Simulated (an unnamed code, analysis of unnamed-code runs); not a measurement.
# V_P in AlP (F-43m), charge 0, part 2 of 2

How does the lattice of AlP (F-43m) respond to V_P at charge 0, and which states lie at the filling edge? The model is a cell of 64 host atoms with 1 P taken out.

unnamed code; plane-wave PAW DFT, PBE; relaxation and single points of a defect supercell.

So far: The starting structure; Relaxation, PBE.

## 3. Single point

Level of this step: plane-wave PAW DFT, PBE; single point of a neutral defect supercell on the structure relaxed with PBE (unnamed code).

This run also reports how far each state near the gap is spread, and the spin density at the nuclei.

Contents of q0_M1.point/input.yaml:

```yaml
crystal:
  checkpoint: "../q0_M1.relax_smeared.run"
  host: checkpoint
basis:
  ecutwfc: 420
  xc_grid: 2
hamiltonian:
  xc: pbe
kpoints:
  mp_grid: { grid: [1, 1, 1] }
magnetization:
  spin_polarized: true
  initial_magnetization: 1
  spin_locking: { lock_magnetization: hard }
scf:
  occupations: { method: fermi_dirac, width: 0.01 }
  max_iter: 80
output:
  forces: true
  eigenvalues: true
  charged_corrections:
    epsilon: 8.12
    static_epsilon: 10.38
    defect_position: [0.375, 0.375, 0.375]
  eigenstates: { localisation: true }
  populations: true
  efg: {}
  band_densities: [{ bands: [v1, v1] }, { bands: [c1, c1] }]
  write_density: true
  write_potential: true
  volumetric_format: npy
  elf: true
checkpoint:
  read: "../q0_M1.relax_smeared.run"
  write: "../q0_M1.point.run"
  compress: false
  write_wavefunctions: false
  write_every: 100000
```

Launch:

```
> dft run input.yaml --threads 4 --pin off --max-ram 7536MiB --backend cpu --events-out ev --progress --plain --runs-dir out
```

Numbers of over 12 decimals in the logs are rounded to 6 here.

What it wrote:

```text
[...]
crystal.checkpoint: the structure is that of <dir>, a `relax` run, at its step 5: its result, under pbe at a charge of 0 e; 63 atoms read, 0 with a starting moment; crystal.structure_sha256 for this input is
[...]
Crystal: 63 atoms, lattice volume = 1336.253 Å³
Basis set: ecut = 420 eV, 26001 PW (Γ), exchange–correlation on 150×150×150 points (8 copies of the dense FFT grid, shifted against one another)
Bands: 189, of which v1, the nominal top of the filled ones, is band 126 counted from 1 (125 counted from 0)
Symmetry: 1 space group operations
[...]
k-points: 1
[...]
Starting moments: Σ|m| = 1 μB on 63 of 63 sites; this step starts from the density that it was given
[...]
SCF iter   1: F=—  HF=-40659.655316 eV  |F-HF|=—  |Δ(HF+E_count)|=         —  Δρ=4.77e-7 (↑4.77e-7 ↓4.42e-7)  dr2=2.26e-8  dr2_m=1.38e-10  M=1.000 μB ∫|m|=1.182 μB  β_m=0.30  ethr=2.85e-11  ⟨swp⟩=5.0  Hψ=906  notcnv=0
[...]
SCF iter   2: F=-40659.655316 eV  HF=-40659.655316 eV  |F-HF|=3.54e-9  |Δ(HF+E_count)|=   2.58e-9  Δρ=3.65e-7 (↑3.65e-7 ↓3.32e-7)  dr2=1.12e-8  dr2_m=9.46e-11  M=1.000 μB ∫|m|=1.182 μB  ethr=9.02e-12  ⟨swp⟩=7.5  Hψ=1704  notcnv=0
SCF 1 converged in 2 iterations: F = -40659.655316 eV  dr2 = 1.12e-8
[...]
SCF converged after 2 iterations
Magnetization: 1.0000 μB (126.0000 up, 125.0000 down)
Absolute magnetization: 1.1881 μB (∫|ρ↑−ρ↓|, with the PAW one-centre terms)
[...]
Per-site moments (μB) at R_I (Å): [(0.00354763, 0.980033), (0.0033669, 0.978759), (0.00367438, 0.978976), [... 60 left out ...]
Free energy (F): -40659.655316 eV
[...]
Internal energy: -40659.655069 eV  (E = F + TS)
E sigma→0 (E₀):  -40659.655193 eV
Entropy (-TS):   -0.000247 eV (-0.004 meV/atom)
Fermi energy:    6.261226 (↑ 6.261360, ↓ 5.477980) eV
[...]
--- Forces (eV/Å), atoms counted from 1 ---
  atom   1  Al     0.00139510     0.00272388    -0.00172186
  atom   2  Al     0.00026468     0.00152724     0.00052074
  [... 2 atoms left out ...]
  atom   5  P     -0.00076445     0.00051151    -0.00105442
  [... 1 atom left out ...]
  atom   7  P      0.00034084     0.00095299    -0.00157103
  [... 3 atoms left out ...]
  atom  11  Al     0.00109442    -0.00198339     0.00108121
  [... 6 atoms left out ...]
  atom  18  Al     0.00513439     0.00237794     0.00316484
  [... 14 atoms left out ...]
  atom  33  Al     0.00355742    -0.00339646     0.00113250
  [... 2 atoms left out ...]
  atom  36  P     -0.00147919    -0.00021703    -0.00085597
  atom  37  P     -0.00231347     0.00096005     0.00097306
  [... 7 atoms left out ...]
  atom  45  P     -0.00099079    -0.00004633    -0.00063018
  [... 6 atoms left out ...]
  atom  52  P      0.00057476     0.00003543     0.00144159
  [... 3 atoms left out ...]
  atom  56  Al    -0.00016723    -0.00053926    -0.00023810
  [... 7 atoms left out ...]
  max |Σ_I F_I| component: 1.50e-5 eV/Å
--- PAW observables at the nuclei: V_zz in 10²¹ V/m², potentials from the cell's mean, atoms counted from 1 ---
  [... 8 lines on atoms farther from the defect left out ...]
  atom   5  P  V_zz =    +2.404809   η = 0.0186   by run symmetry: allowed
            electrostatic potential = -1492.826081 V   contact ρ = 16017.232545 e/Å³   contact ρ_s (e/Å³): all electrons +0.056397, valence +0.055956
  [... 2 lines on atoms farther from the defect left out ...]
  atom   7  P  V_zz =    +2.464790   η = 0.0408   by run symmetry: allowed
[...]
atom  11  Al V_zz =    +4.441853   η = 0.0229   by run symmetry: allowed
[...]
atom  18  Al V_zz =    +4.494589   η = 0.0203   by run symmetry: allowed
[...]
atom  33  Al V_zz =    +4.384274   η = 0.0205   by run symmetry: allowed
[...]
atom  36  P  V_zz =    +2.407290   η = 0.0114   by run symmetry: allowed
[...]
atom  37  P  V_zz =    +2.411754   η = 0.0117   by run symmetry: allowed
[...]
atom  45  P  V_zz =    +2.402738   η = 0.0175   by run symmetry: allowed
[...]
atom  52  P  V_zz =    +2.405249   η = 0.0171   by run symmetry: allowed
[...]
atom  56  Al V_zz =    +4.425364   η = 0.0186   by run symmetry: allowed
[...]
--- Band table (eV) ---
[...]
--- Löwdin populations: 63 sites ---
  site symbol       q [e]    m [muB]
     0     Al      2.5943     0.0252
     1     Al      2.5959     0.0236
  [... 2 atoms left out ...]
     4      P      5.3281    -0.0009
  [... 1 atom left out ...]
     6      P      5.3493     0.0189
  [... 3 atoms left out ...]
    10     Al      2.6751     0.0196
  [... 6 atoms left out ...]
    17     Al      2.6729     0.0194
  [... 14 atoms left out ...]
    32     Al      2.6774     0.0198
  [... 2 atoms left out ...]
    35      P      5.3280    -0.0009
    36      P      5.3280    -0.0010
  [... 7 atoms left out ...]
    44      P      5.3281    -0.0010
  [... 6 atoms left out ...]
    51      P      5.3281    -0.0009
  [... 3 atoms left out ...]
    55     Al      2.6758     0.0197
  [... 7 atoms left out ...]
  spilling = 0.007638 (of n_electrons = 251.000000)
--- Band densities, each state counted as filled ---
  window                                       electrons  max residual (eV)  cut levels
  bands: [v1, v1]                    1.000000 + 1.000000             1.5e-5           0
  bands: [c1, c1]                    1.000000 + 1.000000             1.4e-5           0
```

The job ended after 16 s (4 threads of Intel Xeon Platinum 8488C (Sapphire Rapids), shared host; peak memory 1.6 GiB; 57 s of CPU time).

States next to the filling edge at the first k-point, on the run's own zero (eigenstates.tsv). The participation number counts the atoms that a state is spread over, of 63; bands count from 0.

```csv
spin,band,energy (eV),occupation,participation,largest share on,share
down,119,3.973,1.00,22.4,P38,0.09
down,120,3.976,1.00,29.3,P7,0.06
down,121,4.255,1.00,11.3,Al33,0.14
down,122,4.583,1.00,45.1,P15,0.04
down,123,4.583,1.00,45.1,P23,0.04
down,124,4.585,1.00,46.4,P39,0.04
down,125,6.363,0.00,58.4,Al43,0.02
down,126,6.381,0.00,58.3,Al40,0.02
down,127,6.429,0.00,57.8,Al1,0.02
down,128,6.766,0.00,7.9,Al18,0.32
down,129,6.766,0.00,8.6,Al11,0.27
up,120,3.970,1.00,29.3,P7,0.06
up,121,4.242,1.00,11.4,Al33,0.14
up,122,4.577,1.00,46.4,P39,0.04
up,123,4.579,1.00,45.1,P15,0.04
up,124,4.579,1.00,45.1,P23,0.04
up,125,6.197,1.00,57.7,Al40,0.02
up,126,6.325,0.00,58.3,Al43,0.02
up,127,6.414,0.00,57.9,Al25,0.02
up,128,6.724,0.00,13.6,Al18,0.13
up,129,6.750,0.00,9.1,Al11,0.22
up,130,6.751,0.00,9.1,Al33,0.22
```

Under PBE at the zone centre alone, the highest filled state is spin up, spread over 58 of 63 atoms, and the lowest empty one, 0.13 eV above it, is spin up, spread over 58 of 63 atoms.

Valence electrons by atom (Löwdin), nearest atoms first, with the excess over far atoms of the same element, which can also hold differences between inequivalent host sites (the log counts sites from 0):

| atom | distance from the centre (Å) | electrons | excess |
| --- | --- | --- | --- |
| Al33 | 2.35 | 2.677 | 0.079 |
| Al56 | 2.37 | 2.676 | 0.077 |
| Al11 | 2.37 | 2.675 | 0.076 |
| Al18 | 2.38 | 2.673 | 0.074 |
| P37 | 3.86 | 5.328 | -0.021 |
| P36 | 3.86 | 5.328 | -0.021 |
| P7 | 3.86 | 5.349 | 0.000 |
| P52 | 3.86 | 5.328 | -0.021 |

The atoms' spheres hold 0.13 of the 1 μB, none over 0.01 μB.

Isotropic hyperfine couplings from the contact spin densities (Fermi contact term with core polarisation, no dipolar part), the largest:

```csv
atom,isotope,distance from the centre (Å),contact spin density (e/Å³),A (MHz)
P46,31P,6.74,0.478,128.3
P38,31P,6.74,0.478,128.2
P62,31P,6.74,0.478,128.2
P54,31P,6.74,0.477,128.1
P14,31P,3.87,0.466,125.0
P7,31P,3.86,0.465,124.8
P30,31P,3.87,0.464,124.6
P22,31P,3.87,0.464,124.5
P60,31P,6.74,0.0703,18.9
P44,31P,6.74,0.0698,18.7
```

Electrostatic potential energy in the ac plane at fractional y = 0.375, through the centre, with atoms of P within 0.45 Å of it. With pseudopotentials it is smooth inside the atoms' cores, unlike the true potential.

Ten even steps from '0' (-58 eV) to '9' (9 eV), each cell a mean:
```
9999999999988999999999999988899
9999999998533689999999999743589
9999999997100389999999998400059
9999999997300489999999998510269
9999999999766899999999999866789
9999999999999999999999999999999
9998899999999999999889999999999
9974358999999999985347999999999
9830017999999999950005899999999
9840027999999999961015899999999
9986579999999999987568999999999
9999999999999999999999999999999
9999999999999999999999999988899
9999999999999999999999999743589
9999999999999999999999998400059
9999999999999999999999998510269
9999999999999999999999999866789
9999999999999999999999999999999
9998899999999999998889999999999
9863258999999999974247999999999
9830016999999999950004899999999
9841037999999999962016899999999
9986679999999999987678999999999
9999999999999999999999999999999
```
Columns run along a (11.0 Å; values clipped at the 3rd and 97th percentile), rows up along c (11.0 Å). Atoms in or near the plane, at fractional coordinates: P at (0.13, 0.13), P at (0.13, 0.62), P at (0.37, 0.88), P at (0.62, 0.13), P at (0.87, 0.38), P at (0.62, 0.62), P at (0.87, 0.88).

ELF in the ac plane at fractional y = 0.375, through the centre, with atoms of P within 0.45 Å of it. It is the smooth field of the valence electrons, not physical close to the nuclei.

Ten even steps from '_' (0.02) to '@' (0.83), each cell a mean:
```
--::::------::--++%%@@@@@@@@%%++::::------::::==##@@@@@@@@%%**
++::..______..==%%@@@@****@@@@##--..______..--**@@@@##**%%@@@@
**::________..++%%@@==____**@@%%==..______..--##@@%%..__::%%@@
**::________..++%%@@**..::##@@%%==..______..--##@@@@--..++@@@@
==::..........--##@@@@@@@@@@@@**--..........::++%%@@@@%%@@@@%%
----==++++++----==**%%%%%%%%**----==++++++==----++##%%%%%%##++
==##%%@@@@@@%%++::::------::::--**%%@@@@@@%%**==::::------::::
##@@@@##**@@@@%%==..________..++@@@@%%**##@@@@**::________..--
##@@**____==@@%%++..________::**@@%%::__..%%@@##--__________--
%%@@%%::..++@@%%++::________::**@@@@==..--@@@@##--__________--
**@@@@@@%%@@@@%%**--........--**@@@@@@%%@@@@%%++::..........::
--**##%%%%%%%%##++==--------==**##%%%%%%%%##++----==++**++==--
--::::----====++++************++======----::::==##@@@@@@@@%%**
++::______..::--++##%%%%%%%%##++--::..____..::**@@@@##**%%@@@@
**::________..--++##%%@@@@%%##++::..________--##@@%%..__::%%@@
**::________..--++##%%@@@@%%##++::..________--##@@@@--..++@@@@
==::......::--==++**########**++--::::......::++%%@@@@%%@@@@%%
----++++********++++++++++++++++********++==----++##%%%%%%##==
==%%@@@@@@@@@@%%**--::::::::==**%%@@@@@@@@@@##==::::------::::
##@@@@**++%%@@%%**::..____..--**@@@@##++##@@@@**::________..--
%%@@**____==@@%%++::________::**@@%%::__..%%@@##--__________--
##@@%%--..**@@%%++..________::**@@@@++..==@@@@**::__________--
**%%@@@@@@@@@@##--............==%%@@@@@@@@@@%%++::..........::
--++##%%%%%%**==----++++++++--::==##%%%%####++----==++++++==--
```
Columns run along a (11.0 Å), rows up along c (11.0 Å). Atoms in or near the plane, at fractional coordinates: P at (0.13, 0.13), P at (0.13, 0.62), P at (0.37, 0.88), P at (0.62, 0.13), P at (0.87, 0.38), P at (0.62, 0.62), P at (0.87, 0.88).

Valence density in the ac plane at fractional y = 0.375, through the centre, with atoms of P within 0.45 Å of it. It is the smooth field of the valence electrons, not physical close to the nuclei.

Values in e/Å³, 13 rows by 16 columns, each cell a mean:
```
0.10 0.07 0.06 0.09 0.23 0.48 0.51 0.30 0.10 0.07 0.06 0.09 0.23 0.47 0.50 0.30
0.11 0.03 0.03 0.08 0.36 0.51 0.38 0.49 0.11 0.04 0.03 0.07 0.35 0.50 0.37 0.48
0.10 0.06 0.06 0.09 0.23 0.48 0.51 0.30 0.11 0.07 0.06 0.08 0.23 0.48 0.50 0.30
0.17 0.33 0.38 0.23 0.11 0.10 0.10 0.10 0.18 0.35 0.37 0.21 0.11 0.10 0.10 0.10
0.32 0.53 0.42 0.48 0.11 0.03 0.03 0.07 0.35 0.52 0.43 0.45 0.10 0.03 0.03 0.07
0.27 0.55 0.54 0.40 0.11 0.04 0.04 0.08 0.29 0.55 0.55 0.37 0.10 0.05 0.04 0.07
0.12 0.16 0.18 0.14 0.09 0.06 0.06 0.08 0.12 0.17 0.17 0.13 0.15 0.24 0.26 0.17
0.11 0.04 0.04 0.05 0.06 0.06 0.06 0.06 0.06 0.04 0.04 0.08 0.32 0.56 0.51 0.43
0.11 0.04 0.04 0.05 0.06 0.06 0.06 0.06 0.06 0.04 0.04 0.08 0.32 0.56 0.50 0.44
0.12 0.16 0.17 0.13 0.09 0.06 0.06 0.08 0.12 0.17 0.17 0.13 0.15 0.24 0.27 0.17
0.27 0.56 0.54 0.39 0.11 0.04 0.04 0.08 0.29 0.55 0.55 0.37 0.10 0.05 0.04 0.07
0.33 0.53 0.42 0.48 0.11 0.03 0.03 0.07 0.35 0.52 0.43 0.45 0.10 0.03 0.03 0.07
0.17 0.34 0.39 0.23 0.11 0.10 0.10 0.10 0.18 0.36 0.37 0.21 0.11 0.10 0.10 0.10
```
Columns run along a (11.0 Å), rows up along c (11.0 Å). Atoms in or near the plane, at fractional coordinates: P at (0.13, 0.13), P at (0.13, 0.62), P at (0.37, 0.88), P at (0.62, 0.13), P at (0.87, 0.38), P at (0.62, 0.62), P at (0.87, 0.88).

From the caveats of place-levels on the PBE run of this state at the zone centre alone, each cut to its opening words:

- charge 0 (1 μB): its only k-point is the zone centre, where a defect's energies can be off by tenths of an eV or more
- charge 0 (1 μB): its displacements don't fall off away from the defect: farther atoms stand 0.015 Å off the host's places
- charge 0 (1 μB): flagged: stability check not made

## 4. Outcome

```json
{"charge": "0", "total moment": "1.00 μB, locked in the input", "energy gained in the first finished relaxation of this state as set up": "0.90 eV, from the randomly displaced start", "largest displacement from the ideal sites": "0.03 Å", "atoms nearest to the centre": "Al 2.35, Al 2.37, Al 2.37, Al 2.38, P 3.86, P 3.86, P 3.86, P 3.86, P 3.86, P 3.87, P 3.87, P 3.87, P 3.87, P 3.87 Å", "highest filled state at the first k-point": "spin up, spread over 58 of 63 atoms", "lowest empty state at the first k-point": "0.13 eV above it, spin up, spread over 58 of 63 atoms"}
```

**Reading.** At charge 0 the cell relaxes by 0.90 eV from its start (a figure that depends in part on that start) in its first finished relaxation; after the last one (PBE) atoms stand up to 0.03 Å from the ideal sites; at the first k-point the highest filled state is spread over 58 of 63 atoms and the lowest empty one lies 0.13 eV above it. place-levels (PBE) holds charge 0 at 1 μB, and puts (+1/0) at 1.49 eV above the valence top, with a gap of 1.63 eV. The energy fell by 0.904 eV from the randomly displaced start; against the sites as typed, P7 ends farthest off, by 0.03 Å, once the mean shift is taken out. Under PBE the spin or a carrier reads as spread out; as far as it is, those hyperfine couplings shrink as the cell grows and aren't those of a centre alone. Limits: sampling at the zone centre alone can move energies of charged and open-shell states by tenths of an eV or more in cells of this size; PBE makes the gap too small and tends to spread out bound carriers.

[Logs are printed without paths, hosts, clocks, repeated set-up lines and the standing remarks that a program may print on its own settings, such as how far it seeks lower states.]

[Hosts, paths, dates, database ids (printed as entryN), source tags and the programs' standing remarks are cut or masked in the printed files.]

[A defect's name tells the site on which it was built; relaxed atoms can leave that site.]

[For some hosts the program warned that the k-mesh of the response run may be too coarse for force constants and the static dielectric constant; such warnings are not shown here.]
